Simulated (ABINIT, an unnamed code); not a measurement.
# Quasiparticle gap of AlBiO3 (R3c) in ABINIT, part 3 of 3

Wanted: ground state, empty states, screening and self-energy for AlBiO3 (R3c).

ABINIT 10.8.3; LDA and many-body steps on it, plane waves. Known limits of the many-body steps: not at the basis limit; no spin-orbit coupling; coarse k mesh.

So far. Step 4 (Empty states on the mesh, 2×2×2 mesh, 107 bands): On this mesh the gap is 2.979 eV. The earlier step found 2.829 eV, so this mesh misses an edge. Step 5 (Screening, 2×2×2 mesh, 99 bands, screening to 98 eV): Local fields lower ε∞ by 9 %. On a Γ-centred mesh this coarse the value itself is usually too large, while a short band sum pulls it down.

### 6. Self-energy, 2×2×2 mesh, 99 bands, screening to 98 eV

The self-energy is evaluated for the states that the input lists, and the levels follow from it, in one-shot runs by the linearised quasiparticle equation.

This step: G0W0 on LDA, plane waves, norm-conserving pseudopotentials.

Input file run.abi:

```
acell 3*1.0 Angstrom
rprim 
  2.707567034593 1.563214556293 4.476274562592
  -2.707567034593 1.563214556293 4.476274562592
  0.000000000000 -3.126429112520 4.476274562616
ntypat 3
znucl 13 83 8
natom 10
typat 1 1 2 2 3 3 3 3 3 3
xred 
  0.278610000000 0.278610000000 0.278610000000
  0.778610000000 0.778610000000 0.778610000000
  0.005585000000 0.005585000000 0.005585000000
  0.505585000000 0.505585000000 0.505585000000
  0.549875000000 0.084381000000 0.985051000000
  0.049875000000 0.485051000000 0.584381000000
  0.985051000000 0.549875000000 0.084381000000
  0.485051000000 0.584381000000 0.049875000000
  0.584381000000 0.049875000000 0.485051000000
  0.084381000000 0.985051000000 0.549875000000
pp_dirpath "pseudos"
pseudos "Al.upf, Bi.upf, O.upf"
ecut 42
ngkpt 2 2 2
nshiftk 1
shiftk 0 0 0
kptopt 1
chksymbreak 0
istwfk *1
occopt 1
irdwfk 1
optdriver 4
nband 99
gwcalctyp 0
ecutsigx 42
symsigma 1
nkptgw 2
kptgw 
  0.5000000000 0.5000000000 0.0000000000
  0.0000000000 0.0000000000 0.0000000000
bdgw 
  43 46
  42 46
ecuteps 3.6
irdscr 1
ppmodel 1
indata_prefix "in"
outdata_prefix "out"
tmpdata_prefix "tmp"
```

Launch:

```
$ OMP_NUM_THREADS=1 mpirun -n 4 abinit run.abi > log
```

Numbers of over 12 decimals in the logs are rounded to 6 here.

Output:

```text
.Version 10.8.3 of ABINIT. v10.8.2 released Aug 2026.

 Symmetries : space group R3 c (#161); Bravais hR (rhombohedral)
[... echo of the input left out ...]
== DATASET  1 ==================================================================
-   mpi_nproc: 4, omp_nthreads: 1 (-1 if OMP is not activated)

--- !DatasetInfo
iteration_state: {dtset: 1, }
dimensions: {natom: 10, nkpt: 4, mband: 99, nsppol: 1, nspinor: 1, nspden: 1, mpw: 9984, }
cutoff_energies: {ecut:  42.0, pawecutdg:  -1.0, }
electrons: {nelect:   8.80000000E+01, charge:   0.00000000E+00, occopt:   1.00000000E+00, tsmear:   1.00000000E-02, }

 SIGMA: Calculation of the GW corrections

 Based on a program developped by R.W. Godby, V. Olevano, G. Onida, and L. Reining.
 Incorporated in ABINIT by V. Olevano, G.-M. Rignanese, and M. Torrent.
.Using double precision arithmetic ; gwpc =  8

[... cell and pseudopotentials left out ...]
--------------------------------------------------------------------------------

 ==== K-mesh for the wavefunctions ====
 Number of points in the irreducible wedge :     4
[... list of points left out ...]
 Together with  6 symmetry operations and time-reversal symmetry
 yields     8 points in the full Brillouin Zone.

 ==== Q-mesh for screening function ====
 Number of points in the irreducible wedge :     4
[... list of points left out ...]
 Together with  6 symmetry operations and time-reversal symmetry
 yields     8 points in the full Brillouin Zone.

 vcoul_init : cutoff-mode = AUXILIARY_FUNCTION
 q-points for optical limit:   1
     1)      0.000010    0.000020    0.000030
 setmesh: FFT mesh size selected  =    64x   64x   64
          total number of points  =       262144

 Number of electrons calculated from density =   88.0000; Expected =   88.0000
 average of density, n =  0.114715
 r_s =    1.2767
 omega_plasma =   32.6712 [eV]

 === KS Band Gaps ===
  >>>> For spin  1
   Minimum direct gap =   2.9794 [eV], located at k-point      :   0.5000  0.5000  0.0000
   Fundamental gap    =   2.9794 [eV], Top of valence bands at :   0.5000  0.5000  0.0000
                                       Bottom of conduction at :   0.5000  0.5000  0.0000
 SIGMA fundamental parameters:
 PLASMON POLE MODEL  1
 number of plane-waves for SigmaX                 9913
 number of plane-waves for SigmaC and W            259
 number of plane-waves for wavefunctions          9913
 number of bands                                    99
 number of independent spin polarizations            1
 number of spinorial components                      1
 number of k-points in IBZ                           4
 number of q-points in IBZ                           4
 number of symmetry operations                       6
 number of k-points in BZ                            8
 number of q-points in BZ                            8
 number of frequencies for dSigma/dE                 9
 frequency step for dSigma/dE [eV]                0.25
 number of omega for Sigma on real axis              0
 max omega for Sigma on real axis  [eV]           0.00
 zcut for avoiding poles [eV]                     0.10

 EPSILON^-1 parameters (SCR file):
 dimension of the eps^-1 matrix on file            259
 dimension of the eps^-1 matrix used               259
 number of plane-waves for wavefunctions          9913
 number of bands                                    99
 number of q-points in IBZ                           4
 number of frequencies                               2
 number of real frequencies                          1
 number of imag frequencies                          1

 matrix elements of self-energy operator (all in [eV])

 Perturbative Calculation

--- !SelfEnergy_ee
iteration_state: {dtset: 1, }
kpoint     : [   0.500,    0.500,    0.000, ]
spin       : 1
KS_gap     :    2.979
QP_gap     :    3.978
Delta_QP_KS:    0.999
data: !SigmaeeData |
     Band     E0 <VxcDFT>   SigX SigC(E0)      Z dSigC/dE  Sig(E)    E-E0       E
       43   7.073 -19.255 -23.644   4.927   0.784  -0.275 -18.833   0.422   7.495
       44   7.675 -19.286 -22.774   4.212   0.794  -0.259 -18.711   0.575   8.250
       45  10.654 -14.413 -10.190  -2.342   0.836  -0.196 -12.839   1.574  12.228
       46  12.364 -13.689  -8.621  -2.866   0.842  -0.188 -11.835   1.853  14.217

--- !SelfEnergy_ee
iteration_state: {dtset: 1, }
kpoint     : [   0.000,    0.000,    0.000, ]
spin       : 1
KS_gap     :    6.254
QP_gap     :    7.885
Delta_QP_KS:    1.631
data: !SigmaeeData |
     Band     E0 <VxcDFT>   SigX SigC(E0)      Z dSigC/dE  Sig(E)    E-E0       E
       42   7.407 -19.937 -24.560   5.178   0.780  -0.281 -19.504   0.433   7.840
       43   7.407 -19.937 -24.560   5.178   0.780  -0.281 -19.504   0.433   7.840
       44   7.558 -19.529 -23.909   4.934   0.783  -0.277 -19.095   0.434   7.992
       45  13.812 -15.512 -10.176  -2.848   0.830  -0.205 -13.448   2.065  15.876
       46  13.812 -15.512 -10.176  -2.848   0.830  -0.205 -13.448   2.065  15.876

== END DATASET(S) ==============================================================
================================================================================

 -outvars: echo values of variables after computation  --------
           etotal      0.0000000000E+00
            nband          99
             nkpt           4
          spgroup         161
 [... the other variables as echoed above ...]

 Calculation completed.
```

Hardware: 4 MPI ranks of Arm Neoverse V1, shared host.

Numbers from this step:

```yaml
g0w0_gap_on_the_points_computed: 3.978 eV
starting_gap_on_the_mesh: 2.979 eV
k_of_the_valence_top: 0.5, 0.5, 0
k_of_the_conduction_bottom: 0.5, 0.5, 0
z_at_the_valence_top: 0.794
z_at_the_conduction_bottom: 0.836
least_direct_g0w0_gap_on_the_computed_points: 3.978 eV
```

The gap on the mesh goes from 2.98 eV to 3.98 eV, a correction of +1.00 eV. The start differs from the 2.83 eV found before because the two sample other k points.

Limits: finite bands, cutoff and mesh; no spin-orbit coupling; coarse k mesh. v1 is the top filled band, c1 the lowest empty one. Levels before and after the correction, in eV, zero at the valence-band top of each column:

```csv
,conduction bottom,valence top
Kohn-Sham,2.98,0.00
G0W0,3.98,0.00
```

|  | level | energy (eV) |
| --- | --- | --- |
| Kohn-Sham | (0.5 0.5 0) v2 | -0.602 |
| Kohn-Sham | (0.5 0.5 0) v1 | 0.000 |
| Kohn-Sham | (0.5 0.5 0) c1 | 2.979 |
| Kohn-Sham | (0.5 0.5 0) c2 | 4.689 |
| G0W0 | (0.5 0.5 0) v2 | -0.755 |
| G0W0 | (0.5 0.5 0) v1 | 0.000 |
| G0W0 | (0.5 0.5 0) c1 | 3.978 |
| G0W0 | (0.5 0.5 0) c2 | 5.967 |

### 8. What came out

| Property | Result |
| --- | --- |
| LDA gap | 2.83 eV, indirect |
| G0W0 gap on the mesh | 3.98 eV |
| G0W0 gap over the zone (rigid shift) | 3.83 eV |
| GW settings | 2×2×2 mesh, 99 bands, screening to 98 eV, Godby-Needs plasmon pole |
| known limits | not at the basis limit; no spin-orbit coupling; coarse k mesh |

In words: G0W0 moves the gap on the mesh from 2.98 eV to 3.98 eV (+1.00 eV), with Z of 0.79 and 0.84 at the edges. The mesh misses the band edges by 0.15 eV in all; a rigid shift gives 3.83 eV for the zone. Local fields lower the RPA ε∞ on this mesh from 8.40 to 7.63; a Γ-centred mesh this coarse tends to raise both, most where the direct gap is narrow, while a short band sum lowers them. Only 2 of the mesh's irreducible points were corrected, so a valley elsewhere could overtake. The dearest step here is «ground state». Bands and cutoff are finite, so the gap is not at the basis limit. The miss can reach some tenths of an eV and take either sign; the mesh is an error of its own. In the G0W0 run levels were corrected at 2 k points alone, so a gap called «on the mesh» is the least over those, and an edge elsewhere would be missed. A denser mesh or path gives a starting gap of 2.83 eV: the GW mesh misses a band edge, so its gaps are not the fundamental one. The 2×2×2 mesh is coarse for this cell, which bears on the long-range parts of exchange and screening. Where an edge is built on 6p states of lead, bismuth or thallium, scalar-relativistic gaps usually stand too wide, by a few tenths to over one eV. The many-body steps are scalar-relativistic: spin-orbit coupling is not in them.

[Paths, hosts, dates, memory and timing lines, banners, echoed tables and standing remarks are left out of the program output.]

[Logs are printed without paths, hosts, clocks, repeated set-up lines and the standing remarks that a program may print on its own settings, such as how far it seeks lower states.]

[Runs of the session that timed out or met a known fault of the program may be left out.]

[Hosts, paths, dates, database ids (printed as entryN), source tags and the programs' standing remarks are cut or masked in the printed files.]

[G0W0 gaps are taken among the corrected bands and points alone; a level outside them can change the order at an edge.]

[Where the unnamed code stands beside ABINIT at settings called matched, ABINIT's density can come from a denser mesh and the files from another edition; pairs whose starting gaps differed by over 0.03 eV were left out, so agreement reads better than it is.]
